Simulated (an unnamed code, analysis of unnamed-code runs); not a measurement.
**LaNbO4 (C2/c): the host for defect calculations**

Aim: the runs on the perfect crystal LaNbO4 (C2/c) that a defect calculation needs first.

Method: plane-wave PAW DFT, LDA; single point of the host's primitive cell on a dense mesh, in the first sound run; inputs show where later runs differ, in the unnamed code.

Most raw output is cut from this account.

### Step 1. The structure

The structure is monoclinic, space group C2/c (No. 15). Conventional cell: a = 7.158 Å, b = 11.267 Å, c = 5.101 Å, α = 90.00°, β = 129.75°, γ = 90.00°. Nearest to La lie 8 O at 2.40 to 2.54 Å. Nearest to Nb lie 6 O at 1.85 to 2.34 Å. Nearest to O lie 2 Nb at 1.93 to 2.34 Å and 2 La at 2.45 to 2.54 Å. O has 1 Nb at 1.85 Å and 2 La at 2.40 to 2.46 Å nearest. Farther neighbours and most contacts between anions are not listed.

### Step 2. Primitive cell on a dense mesh

A dense mesh gives the host's converged energy, against which the supercell's sampling is tested.

Input file dense/input.yaml:

```yaml
crystal:
  lattice:
    - [3.5788235205, -5.6333765809, 0.0346514704]
    - [3.5788235205, 5.6333765809, 0.0346514704]
    - [-3.2996859338, 0.0, 3.8901159243]
  atoms:
    - { symbol: La, position: [0.6314515945, 0.3685484055, 0.75] }
    - { symbol: La, position: [0.3685484055, 0.6314515945, 0.25] }
    - { symbol: Nb, position: [0.0981265334, 0.9018734666, 0.75] }
    - { symbol: Nb, position: [0.9018734666, 0.0981265334, 0.25] }
    - { symbol: O, position: [0.7984677416, 0.7375102928, 0.3019856991] }
    - { symbol: O, position: [0.2624897072, 0.2015322584, 0.1980143009] }
    - { symbol: O, position: [0.2015322584, 0.2624897072, 0.6980143009] }
    - { symbol: O, position: [0.7375102928, 0.7984677416, 0.8019856991] }
    - { symbol: O, position: [0.0562581468, 0.6451411197, 0.8380141581] }
    - { symbol: O, position: [0.3548588803, 0.9437418532, 0.6619858419] }
    - { symbol: O, position: [0.9437418532, 0.3548588803, 0.1619858419] }
    - { symbol: O, position: [0.6451411197, 0.0562581468, 0.3380141581] }
basis:
  ecutwfc: 420
  xc_grid: 2
hamiltonian:
  xc: lda
kpoints:
  mp_grid: { grid: [6, 6, 7] }
scf:
  occupations: { method: fermi_dirac, width: 0.01 }
  max_iter: 80
```

The run is started by

```
dft run input.yaml --threads 4 --pin off --max-ram 15073MiB --backend cpu --events-out ev --progress --plain --runs-dir out
```

It took 9.3 s on 4 threads of Arm Neoverse V1, shared host; peak memory 0.87 GiB; 36 s of CPU time.

### Step 3. Self-consistent run

This step: plane-wave PAW DFT, LDA; single point of the defect-free supercell, a test of its k-points (unnamed code).

System of this step: LaNbO4 (C2/c). The cell holds 96 atoms: 16 La, 16 Nb and 64 O. Its edges and angles: a = 12.368 Å, b = 11.056 Å, c = 13.348 Å, α = 67.8°, β = 51.1°, γ = 87.8°.

Input file pristine.sampling/input.yaml:

```yaml
crystal:
  lattice:
    - [-3.2996859338, 11.2667531618, 3.8901159243]
    - [7.7159222144, 0.0, 7.91883773]
    - [7.157647041, 11.2667531618, 0.0693029407]
  atoms:
    - { symbol: La, position: [0.0592742028, 0.3453628986, 0.3092742028] }
    - { symbol: La, position: [0.0592742028, 0.3453628986, 0.8092742028] }
    - { symbol: La, position: [0.5592742028, 0.0953628986, 0.3092742028] }
    - { symbol: La, position: [0.5592742028, 0.0953628986, 0.8092742028] }
    - { symbol: La, position: [0.4407257972, 0.4046371014, 0.1907257972] }
    - { symbol: La, position: [0.4407257972, 0.4046371014, 0.6907257972] }
    - { symbol: La, position: [0.9407257972, 0.1546371014, 0.1907257972] }
    - { symbol: La, position: [0.9407257972, 0.1546371014, 0.6907257972] }
    - { symbol: Nb, position: [0.3259367333, 0.2120316334, 0.0759367333] }
    - { symbol: Nb, position: [0.3259367333, 0.2120316334, 0.5759367333] }
    - { symbol: Nb, position: [0.8259367333, 0.4620316334, 0.0759367333] }
    - { symbol: Nb, position: [0.8259367333, 0.4620316334, 0.5759367333] }
    - { symbol: Nb, position: [0.1740632667, 0.0379683666, 0.4240632667] }
    - { symbol: Nb, position: [0.1740632667, 0.0379683666, 0.9240632667] }
    - { symbol: Nb, position: [0.6740632667, 0.2879683666, 0.4240632667] }
    - { symbol: Nb, position: [0.6740632667, 0.2879683666, 0.9240632667] }
    - { symbol: O, position: [0.2517589787, 0.0251133602, 0.2177622969] }
    - { symbol: O, position: [0.2517589787, 0.0251133602, 0.7177622969] }
    - { symbol: O, position: [0.7517589787, 0.2751133602, 0.2177622969] }
    - { symbol: O, position: [0.7517589787, 0.2751133602, 0.7177622969] }
    - { symbol: O, position: [0.4677622969, 0.365126002, 0.0017589787] }
    - { symbol: O, position: [0.4677622969, 0.365126002, 0.5017589787] }
    - { symbol: O, position: [0.9677622969, 0.115126002, 0.0017589787] }
    - { symbol: O, position: [0.9677622969, 0.115126002, 0.5017589787] }
    - { symbol: O, position: [0.2482410213, 0.2248866398, 0.2822377031] }
    - { symbol: O, position: [0.2482410213, 0.2248866398, 0.7822377031] }
    - { symbol: O, position: [0.7482410213, 0.4748866398, 0.2822377031] }
    - { symbol: O, position: [0.7482410213, 0.4748866398, 0.7822377031] }
    - { symbol: O, position: [0.0322377031, 0.384873998, 0.4982410213] }
    - { symbol: O, position: [0.0322377031, 0.384873998, 0.9982410213] }
[... 60 atom lines left out ...]
    - { symbol: O, position: [0.6091219944, 0.7764319237, 0.0964365192] }
    - { symbol: O, position: [0.6091219944, 0.7764319237, 0.5964365192] }
    - { symbol: O, position: [0.3464365192, 0.9957888194, 0.3591219944] }
    - { symbol: O, position: [0.3464365192, 0.9957888194, 0.8591219944] }
    - { symbol: O, position: [0.8464365192, 0.7457888194, 0.3591219944] }
    - { symbol: O, position: [0.8464365192, 0.7457888194, 0.8591219944] }
basis:
  ecutwfc: 420
  xc_grid: 2
hamiltonian:
  xc: lda
kpoints:
  mp_grid: { grid: [1, 1, 1] }
scf:
  occupations: { method: fermi_dirac, width: 0.01 }
  max_iter: 80
```

Elapsed: 15 s, on 4 threads; peak memory 1.9 GiB.

This step gave:

```yaml
energy_over_dense_mesh: 3.93e-4 eV/atom
```

### Step 4. Defect free supercell relaxed from its symmetric sites

This cell, the one that will hold the defects, is built from the relaxed host. Its coarser k-points can move the atoms a little, so it is relaxed from the symmetric sites, as the reference for the test of stability.

This step: plane-wave PAW DFT, LDA; relaxation of the defect-free supercell from its symmetric sites (unnamed code).

pristine.symmetric/input.yaml, as its differences from pristine.sampling/input.yaml of step 3:

```diff
@@ -53 +53,12 @@
   max_iter: 80
+output:
+  forces: true
+relax:
+  f_tol: 0.01
+  max_steps: 60
+  escape_saddle: false
+checkpoint:
+  write: "../pristine.symmetric.run"
+  compress: false
+  write_wavefunctions: false
+  write_every: 100000
```

Run time: 43 s. Hardware: 4 threads; peak memory 1.9 GiB.

Hardly anything moved in the relaxation; the energy changed by under 0.2 meV an atom.

### Step 5. Defect free supercell relaxed from displaced atoms

This step: plane-wave PAW DFT, LDA; relaxation of the defect-free supercell from random displacements, a test of the host's stability (unnamed code).

pristine.rattled/input.yaml, as its differences from pristine.symmetric/input.yaml of step 4:

```diff
@@ -57,6 +57,6 @@
   f_tol: 0.01
-  max_steps: 60
-  escape_saddle: false
+  max_steps: 120
+  random_displacement: { amplitude: 0.08, seed: 57 }
 checkpoint:
-  write: "../pristine.symmetric.run"
+  write: "../pristine.rattled.run"
   compress: false
```

The job ended after 74 s (4 threads; peak memory 2 GiB; 4.7 min of CPU time).

Step by step:

| step | energy less that of the first step (eV) | largest force component (eV/Å) |
| --- | --- | --- |
| 1 | 0.0000 | 4.1350 |
| 2 | -2.9707 | 1.9371 |
| 3 | -4.7254 | 0.2015 |
| 4 | -4.7474 | 0.0330 |
| 5 | -4.7480 | 0.0039 |

The relaxation ends 49 meV an atom lower than the displaced start, with a largest force component of 0.0039 eV/Å.

### Step 6. Summary of results

| Property | Result |
| --- | --- |
| supercell relaxed in its symmetry less the displaced and relaxed one | 0.000 eV |
| energy an atom at the zone centre alone less that on the dense mesh | 0.000 eV |

In words: Step 5: The energy fell by 4.748 eV from the randomly displaced start; the atoms end within 0.005 Å of the sites as typed, once the mean shift is taken out. The displaced cell ends within 0.01 eV of the symmetric one relaxed in its symmetry, so no lower structure shows in this supercell. All at zero temperature.

[Logs are printed without paths, hosts, clocks, repeated set-up lines and the standing remarks that a program may print on its own settings, such as how far it seeks lower states.]

[Hosts, paths, dates, database ids (printed as entryN), source tags and the programs' standing remarks are cut or masked in the printed files.]

[Runs of the host that timed out are not shown.]

[For some hosts the program warned that the k-mesh of the response run may be too coarse for force constants and the static dielectric constant; such warnings are not always shown.]
